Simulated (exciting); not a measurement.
# Ca L₂,₃-edge absorption of CaF2 (Fluorite), all-electron BSE, part 2 of 3

How far do the exchange and direct terms reshape the Ca L₂,₃ edge of CaF2 (Fluorite)?

exciting sodium; X-ray absorption, core-level Bethe-Salpeter equation, exchange and statically screened direct term, Tamm-Dancoff, all-electron LAPW+lo LDA, spinor conduction states.

So far. Step 3 (A richer basis for the empty states): Against the first ground state the total energy moves by -14 meV an atom and the gap by -0.02 eV.

### Step 4. Screening, kernels and BSE for Ca atom 1

The absorber has 8 F at 2.37 Å (cubic, site symmetry m-3m).

Contents of input.xml:

```
<input>
  <title>CaF2</title>
  <structure speciespath="." autormt="false" epslat="1.0e-5">
    <crystal>
      <basevect>0.0000000000 5.1608420454 5.1608420454</basevect>
      <basevect>5.1608420454 0.0000000000 5.1608420454</basevect>
      <basevect>5.1608420454 5.1608420454 0.0000000000</basevect>
    </crystal>
    <species speciesfile="Ca.xml" rmt="2.464">
      <atom coord="0.0000000000 0.0000000000 0.0000000000"/>
    </species>
    <species speciesfile="F.xml" rmt="1.871">
      <atom coord="0.7500000000 0.7500000000 0.7500000000"/>
      <atom coord="0.2500000000 0.2500000000 0.2500000000"/>
    </species>
  </structure>
  <groundstate do="skip" xctype="LDA_PW" ngridk="4 4 4" rgkmax="7" gmaxvr="14" nempty="8" swidth="0.001" maxscl="100" epsengy="1e-5">
    <spin spinorb="true"/>
  </groundstate>
  <xs xstype="BSE" ngridk="2 2 2" ngridq="2 2 2" vkloff="0.097 0.273 0.493" rgkmax="7" nempty="17" gqmax="4.5" lmaxapwwf="5" lmaxemat="3" broad="0.00919" tevout="true">
    <energywindow intv="11.637 12.728" points="356"/>
    <screening screentype="full" nempty="43"/>
    <BSE xas="true" xasspecies="1" xasatom="1" xasedge="L23" bsetype="singlet" nstlxas="1 26"/>
    <qpointset>
      <qpoint>0 0 0</qpoint>
    </qpointset>
    <plan>
      <doonly task="xsgeneigvec"/>
      <doonly task="writepmatxs"/>
      <doonly task="scrgeneigvec"/>
      <doonly task="scrwritepmat"/>
      <doonly task="screen"/>
      <doonly task="scrcoulint"/>
    </plan>
  </xs>
</input>
```

Contents of input.xml for the exchange start (cutoff and plan only):

```
  gqmax="5.4"
  <plan>
    <doonly task="exccoulint"/>
  </plan>
```

Contents of input.xml for the last start (plan only):

```
  <plan>
    <doonly task="bse"/>
  </plan>
```

On the command line:

```console
> OMP_NUM_THREADS=1 mpirun -n 8 exciting
> OMP_NUM_THREADS=1 mpirun -n 8 exciting
> OMP_NUM_THREADS=8 exciting
```

Numbers of over 12 decimals in the logs are rounded to 6 here.

What it wrote:

```text
| EXCITING SODIUM started for task xsgeneigvec ( 301)                          =
One-shot GS runs for BSE calculations
One-shot GS runs for k+qmt/2 grids
Info(xsgeneigvec): Generating eigenvectors for Q-point      1
Info(xsgeneigvec): Generation of eigenvectors finished
| EXCITING SODIUM started for task writepmatxs ( 320)                          =
Info(writepmatxs): Momentum matrix elements finished
| EXCITING SODIUM started for task scrgeneigvec ( 401)                         =
One-shot GS runs for BSE calculations
One-shot GS runs for k+qmt/2 grids
Info(xsgeneigvec): Generating eigenvectors for Q-point      1
Using screening GS parameters.
Info(xsgeneigvec): Generation of eigenvectors finished
| EXCITING SODIUM started for task scrwritepmat ( 420)                         =
Info(writepmatxs): Momentum matrix elements finished
Info(scrwritepmat): Momentum matrix elements for screening finished
| EXCITING SODIUM started for task screen ( 430)                               =
Info(screenlauncher): Calculating screening for unshifted q-grid.
Info(screenlauncher): Number of q points:       3
Info(screenlauncher): lowest (partially)  unoccupied state:     25
Info(screenlauncher): highest (partially) occupied state  :     24
Info(screenlauncher): number of occupied states considered:   24
Info(screenlauncher): number of unoccupied states considered:   88
Warning(genparidxran): number of processors exceeds size of set
  parallelization type : q
  size of set	       :      3
  number of processors :      8
Info(screenlauncher): Starting loop over q-points
Info(screenlauncher): Screening for unshifted q-grid finished
Info(screenlauncher): Screening finished
| EXCITING SODIUM started for task scrcoulint ( 440)                           =
Info(scrcoulintlauncher): Setting up screened Coulomb interaction matrix W.
Info(scrcoulintlauncher): Using momentum transfer vectors from list :   1 to  1
Info(scrcoulintlauncher): Calculating screened Coulomb interaction matrix W
Info(scrcoulintlauncher): Momentum transfer list index: iqmt=  1
Info(scrcoulintlauncher): Momentum transfer: vqmtl=   0.000   0.000   0.000
Info(scrcoulintlauncher): Calculating RR block of W
Info(scrcoulint): Inspecting occupations...
Info(setranges_modxs): Number of non-reduced k-points:        8
Info(setranges_modxs): Number of states considered:       60
Info(setranges_modxs): Number of (partially) occupied states:       10
Info(setranges_modxs): Highest (partially) occupied states:       24
Info(setranges_modxs): Number of (partially) unoccupied states:       36
Info(setranges_modxs): Lowest (partially) unoccupied states:       25
Info(scrcoulint): Selecting transitions...
Info(select_transitions): Inspecting transitions in the  band interval:
  lowest occupied state:   5
  highest occupied state:  10
  lowest unoccupied state:  25
  highest unoccupied state:  50
  Opening gap with a scissor of:      0.000/H      0.000/eV
Info(select_transitions): Number of participating transitions:    1248
Info(scrcoulint): Size of file SCCLI will be about     0.013055 GB
Info(scrcoulint): Using q-grid
Info(scrcoulint): Number of reduced q-points:      3
Info(scrcoulint): Number of non-reduced q-points:      8
Warning(genparidxran): number of processors exceeds size of set
  parallelization type : q
  size of set	       :      3
  number of processors :      8
Info(scrcoulint): Calculating W(G1,G2,qr) fourier coefficients
Info(scrcoulint): Calculating W matrix elements
Info(scrcoulintlauncher): Screened coulomb interaction finished for iqmt=   1
| EXCITING SODIUM started for task exccoulint ( 441)                           =
Info(exccoulintlauncher): Setting up exchange interaction matrix V.
Info(exccoulintlauncher): Using momentum transfer vectors from list :   1 to  1
Info(exccoulintlauncher):Calculating exchange interaction matrix V
Info(exccoulintlauncher): Momentum transfer list index: iqmt=  1
Info(exccoulintlauncher): Momentum transfer: vqmtl=   0.000   0.000   0.000
Info(exccoulintlauncher): Calculating RR block of V
Info(exccoulint): Inspecting occupations...
Info(setranges_modxs): Number of non-reduced k-points:        8
Info(setranges_modxs): Number of states considered:       60
Info(setranges_modxs): Number of (partially) occupied states:       10
Info(setranges_modxs): Highest (partially) occupied states:       24
Info(setranges_modxs): Number of (partially) unoccupied states:       36
Info(setranges_modxs): Lowest (partially) unoccupied states:       25
Info(exccoulint): Selecting transitions...
Info(select_transitions): Inspecting transitions in the  band interval:
  lowest occupied state:   5
  highest occupied state:  10
  lowest unoccupied state:  25
  highest unoccupied state:  50
  Opening gap with a scissor of:      0.000/H      0.000/eV
Info(select_transitions): Number of participating transitions:    1248
Info(exccoulint): Size of file EXCLI will be about     0.013055 GB
Info(exccoulint): Generating plane wave matrix elements for momentum transfer iqmt=   1
  Timing (in seconds)	   :    1439.082
Info(exccoulint): Generating V matrix elements
Info(exccoulint): Zeroing Coulomb potential at G+qmt index:  1
Info(exccoulintlauncher): Exchange interaction finished for iqmt=   1
| EXCITING SODIUM started for task bse ( 445)                                  =
Info(bselauncher): Init time:    0.421720
Info(bselauncher): Setting up and diagonalizing BSE Hamiltonian.
Info(bselauncher): Using momentum transfer vectors from list :   1 to  1
Info(bselauncher): Distributing qmt-points over   1 processes.
Info(bselauncher): BSE type: singlet
Info(bselauncher): Momentum transfer list index: iqmt=  1
Info(bselauncher): Momentum transfer: vqmtl=   0.000   0.000   0.000
Info(bse): Inspecting occupations...
Info(setranges_modxs): Number of non-reduced k-points:        8
Info(setranges_modxs): Number of states considered:       60
Info(setranges_modxs): Number of (partially) occupied states:       10
Info(setranges_modxs): Highest (partially) occupied states:       24
Info(setranges_modxs): Number of (partially) unoccupied states:       36
Info(setranges_modxs): Lowest (partially) unoccupied states:       25
Info(select_transitions): Inspecting transitions in the  band interval:
  lowest occupied state:   5
  highest occupied state:  10
  lowest unoccupied state:  25
  highest unoccupied state:  50
  Opening gap with a scissor of:      0.000/H      0.000/eV
Info(select_transitions): Number of participating transitions:    1248
Info(bse): Selecting transitions...
Info(bse):bsegap (eV):   329.743928
Info(bse): Assembling BSE matrix
  RR/RA blocks of global BSE-Hamiltonian:
  Size of the Hamiltonian:    1248
  Number of k-points:       8
  Distributing matrix to   1 processes
  Local matrix shape   1248 x  1248
Info(bse): max local RAM needed for BSE matrices ~     0.023209 GB
Info(setup_bse_block): Setting up RR part of hamiltonian
Info(setup_bse_block): Singlet spin state
Info(bse): Diagonalizing RR Hamiltonian (TDA)
Info(bse): Invoking Lapack routine ZHEEVR
      1248 eigen solutions found in the interval:
         i1=       1 i2=    1248
Info(bse): Writing excition energies and oscillator strengths to text file.
Info(makespectrum_dist): Making spectrum using formula for coupling with time reversed AR basis.
Info(makespectrum_dist): Using formalism for vanishing momentum transfer.
Info(writederived): Writing quantities derived from the macroscopic dielectric function.
Info(bselauncher): Spectrum finished for iqmt=  1
Info(bselauncher): All done for BSE type singlet
```

It took 25 min on 8 MPI ranks of Arm Neoverse V1, shared host.

WARNINGS.OUT says: Warning(modbse): BSE calculation of spin-unpolarized systems is experimental.

Wall time by task: xsgeneigvec 3.7 s, writepmatxs 2.9 s, scrgeneigvec 3.1 s, scrwritepmat 1.9 s, screen 22 s, scrcoulint 11 s, exccoulint 24 min, bse 1.3 s.

The Ca L₂,₃ spectrum of Ca atom 1 (energy from the Kohn–Sham onset, core level to the lowest empty state found on the meshes used, 328.67 eV; the ground-state mesh sets it, and the shifted mesh has its lowest transition 1.07 eV above it; Im ε scaled to the maximum of the singlet run; cut below the end of the band set):

```csv
E (eV),Im ε
-8.25,0.01
-8.00,0.01
-7.75,0.02
-7.50,0.03
-7.25,0.05
-7.00,0.09
-6.75,0.11
-6.50,0.07
-6.25,0.08
-6.00,0.11
-5.75,0.20
-5.50,0.46
-5.25,0.83
-5.00,0.40
-4.75,0.17
-4.50,0.10
-4.25,0.07
-4.00,0.06
-3.75,0.07
-3.50,0.10
-3.25,0.20
-3.00,0.19
-2.75,0.13
-2.50,0.15
-2.25,0.27
-2.00,0.66
-1.75,0.94
-1.50,0.40
-1.25,0.17
-1.00,0.10
-0.75,0.06
-0.50,0.05
-0.25,0.04
0.00,0.03
0.25,0.03
0.50,0.02
0.75,0.02
1.00,0.02
1.25,0.02
1.50,0.02
1.75,0.02
2.00,0.01
2.25,0.01
2.50,0.01
2.75,0.01
3.00,0.01
3.25,0.02
3.50,0.02
3.75,0.02
4.00,0.02
4.25,0.02
4.50,0.02
4.75,0.01
5.00,0.02
5.25,0.02
5.50,0.02
5.75,0.02
6.00,0.02
6.25,0.02
6.50,0.01
6.75,0.02
7.00,0.02
7.25,0.02
7.50,0.02
7.75,0.02
8.00,0.02
8.25,0.02
8.50,0.03
8.75,0.03
9.00,0.03
9.25,0.02
9.50,0.02
9.75,0.02
10.00,0.02
10.25,0.03
10.50,0.02
10.75,0.02
11.00,0.02
11.25,0.02
11.50,0.02
11.75,0.03
12.00,0.03
12.25,0.03
12.50,0.03
12.75,0.03
13.00,0.03
13.25,0.02
13.50,0.03
13.75,0.03
14.00,0.03
14.25,0.02
14.50,0.02
14.75,0.02
15.00,0.02
15.25,0.02
15.50,0.02
```

Maxima (height): -6.8 eV (0.12), -5.3 eV (0.84), -3.2 eV (0.23) and -1.8 eV (1.00).

The Hamiltonian has 1248 rows. The lowest groups of eigenvalues and the brightest ones, on the scale above (the program counts from the shifted mesh's onset, 1.07 eV higher). Core spinors bring spin-forbidden partners, so dark means forbidden by spin or by symmetry, and the shifted mesh splits states that symmetry would keep together:

```csv
energy (eV),states within 10 meV,relative strength
-7.297,1,dark
-7.236,1,0.0077
-7.222,1,0.0086
-7.198,1,0.010
-7.110,3,dark
-7.099,2,dark
-6.868,1,0.083
-5.280,1,0.83
-5.269,1,0.83
-5.253,1,0.83
-3.168,1,0.19
-1.829,1,1.00
-1.815,1,0.99
-1.800,1,0.99
```

### Step 5. Independent particles

input.xml, as its differences from that of step 4:

```diff
@@ -22,3 +22,3 @@
     <screening screentype="full" nempty="43"/>
-    <BSE xas="true" xasspecies="1" xasatom="1" xasedge="L23" bsetype="singlet" nstlxas="1 26"/>
+    <BSE xas="true" xasspecies="1" xasatom="1" xasedge="L23" bsetype="IP" nstlxas="1 26"/>
     <qpointset>
@@ -27,8 +27,3 @@
     <plan>
-      <doonly task="xsgeneigvec"/>
-      <doonly task="writepmatxs"/>
-      <doonly task="scrgeneigvec"/>
-      <doonly task="scrwritepmat"/>
-      <doonly task="screen"/>
-      <doonly task="scrcoulint"/>
+      <doonly task="bse"/>
     </plan>
```

On the command line:

```console
> OMP_NUM_THREADS=8 exciting
```

What it wrote:

```text
| EXCITING SODIUM started for task bse ( 445)                                  =
Info(bselauncher): Init time:    0.419926
Info(bselauncher): Setting up and diagonalizing BSE Hamiltonian.
Info(bselauncher): Using momentum transfer vectors from list :   1 to  1
Info(bselauncher): Distributing qmt-points over   1 processes.
Info(bselauncher): BSE type: IP
Info(bselauncher): Momentum transfer list index: iqmt=  1
Info(bselauncher): Momentum transfer: vqmtl=   0.000   0.000   0.000
Info(bse): Inspecting occupations...
Info(setranges_modxs): Number of non-reduced k-points:        8
[...]
highest unoccupied state:  50
  Opening gap with a scissor of:      0.000/H      0.000/eV
Info(select_transitions): Number of participating transitions:    1248
Info(bse): Selecting transitions...
Info(bse):bsegap (eV):   329.743928
Info(bse): IP requested, nothing much to do
Info(bse): Writing excition energies and oscillator strengths to text file.
Info(makespectrum_dist): Making spectrum using formula for coupling with time reversed AR basis.
Info(makespectrum_dist): Using formalism for vanishing momentum transfer.
Info(writederived): Writing quantities derived from the macroscopic dielectric function.
Info(bselauncher): Spectrum finished for iqmt=  1
Info(bselauncher): All done for BSE type IP
```

Elapsed: 1.5 s, on 8 threads.

Maxima (height): 2.8 eV (0.36), 3.2 eV (0.31), 4.0 eV (0.41), 6.5 eV (0.20) and 7.7 eV (0.22); 2 lower ones aren't listed. Against the singlet run the r.m.s. difference is 117 %. The highest maximum lies at 4.0 eV (0.41), against -1.8 eV (1.00).

### Step 6. Exchange alone

input.xml, as its differences from that of step 5:

```diff
@@ -22,3 +22,3 @@
     <screening screentype="full" nempty="43"/>
-    <BSE xas="true" xasspecies="1" xasatom="1" xasedge="L23" bsetype="IP" nstlxas="1 26"/>
+    <BSE xas="true" xasspecies="1" xasatom="1" xasedge="L23" bsetype="RPA" nstlxas="1 26"/>
     <qpointset>
```

On the command line:

```console
> OMP_NUM_THREADS=8 exciting
```

What it wrote:

```text
| EXCITING SODIUM started for task bse ( 445)                                  =
Info(bselauncher): Init time:    0.421282
Info(bselauncher): Setting up and diagonalizing BSE Hamiltonian.
Info(bselauncher): Using momentum transfer vectors from list :   1 to  1
Info(bselauncher): Distributing qmt-points over   1 processes.
Info(bselauncher): BSE type: RPA
Info(bselauncher): Momentum transfer list index: iqmt=  1
Info(bselauncher): Momentum transfer: vqmtl=   0.000   0.000   0.000
Info(bse): Inspecting occupations...
Info(setranges_modxs): Number of non-reduced k-points:        8
[...]
Info(setup_bse_block): Setting up RR part of hamiltonian
Info(setup_bse_block): Using RPA approximation
Info(bse): Diagonalizing RR Hamiltonian (TDA)
Info(bse): Invoking Lapack routine ZHEEVR
      1248 eigen solutions found in the interval:
         i1=       1 i2=    1248
Info(bse): Writing excition energies and oscillator strengths to text file.
Info(makespectrum_dist): Making spectrum using formula for coupling with time reversed AR basis.
Info(makespectrum_dist): Using formalism for vanishing momentum transfer.
Info(writederived): Writing quantities derived from the macroscopic dielectric function.
Info(bselauncher): Spectrum finished for iqmt=  1
Info(bselauncher): All done for BSE type RPA
```

Run time: 3 s. Hardware: 8 threads.

Maxima (height): 3.4 eV (0.12), 4.6 eV (0.32), 7.1 eV (0.19), 8.2 eV (0.43) and 14.7 eV (0.11); 3 lower ones aren't listed. The spectrum differs from the independent-particle run by 71 % r.m.s. The highest maximum lies at 8.2 eV (0.43), against 4.0 eV (0.41).

### Step 7. Direct term alone

input.xml, as its differences from that of step 6:

```diff
@@ -22,3 +22,3 @@
     <screening screentype="full" nempty="43"/>
-    <BSE xas="true" xasspecies="1" xasatom="1" xasedge="L23" bsetype="RPA" nstlxas="1 26"/>
+    <BSE xas="true" xasspecies="1" xasatom="1" xasedge="L23" bsetype="triplet" nstlxas="1 26"/>
     <qpointset>
```

On the command line:

```console
> OMP_NUM_THREADS=8 exciting
```

What it wrote:

```text
| EXCITING SODIUM started for task bse ( 445)                                  =
Info(bselauncher): Init time:    0.419888
Info(bselauncher): Setting up and diagonalizing BSE Hamiltonian.
Info(bselauncher): Using momentum transfer vectors from list :   1 to  1
Info(bselauncher): Distributing qmt-points over   1 processes.
Info(bselauncher): BSE type: triplet
Info(bselauncher): Momentum transfer list index: iqmt=  1
Info(bselauncher): Momentum transfer: vqmtl=   0.000   0.000   0.000
Info(bse): Inspecting occupations...
[...]
Info(setup_bse_block): Setting up RR part of hamiltonian
Info(setup_bse_block): Triplet spin state
Info(bse): Diagonalizing RR Hamiltonian (TDA)
Info(bse): Invoking Lapack routine ZHEEVR
      1248 eigen solutions found in the interval:
         i1=       1 i2=    1248
Info(bse): Writing excition energies and oscillator strengths to text file.
Info(makespectrum_dist): Making spectrum using formula for coupling with time reversed AR basis.
Info(makespectrum_dist): Using formalism for vanishing momentum transfer.
Info(writederived): Writing quantities derived from the macroscopic dielectric function.
Info(bselauncher): Spectrum finished for iqmt=  1
Info(bselauncher): All done for BSE type triplet
```

Elapsed: 3 s, on 8 threads.

Maxima (height): -7.2 eV (0.71), -6.3 eV (0.85), -3.4 eV (0.27) and -2.4 eV (0.38). The spectrum differs from the singlet run by 117 % r.m.s. The highest maximum lies at -6.3 eV (0.85), against -1.8 eV (1.00).

(Continued in part 3 of 3.)

[Banner, clock and machine lines of the logs are left out without a mark of their own.]

[Logs are printed without paths, hosts, clocks, repeated set-up lines and the standing remarks that a program may print on its own settings, such as how far it seeks lower states.]

[Hosts, paths, dates, database ids (printed as entryN), source tags and the programs' standing remarks are cut or masked in the printed files.]
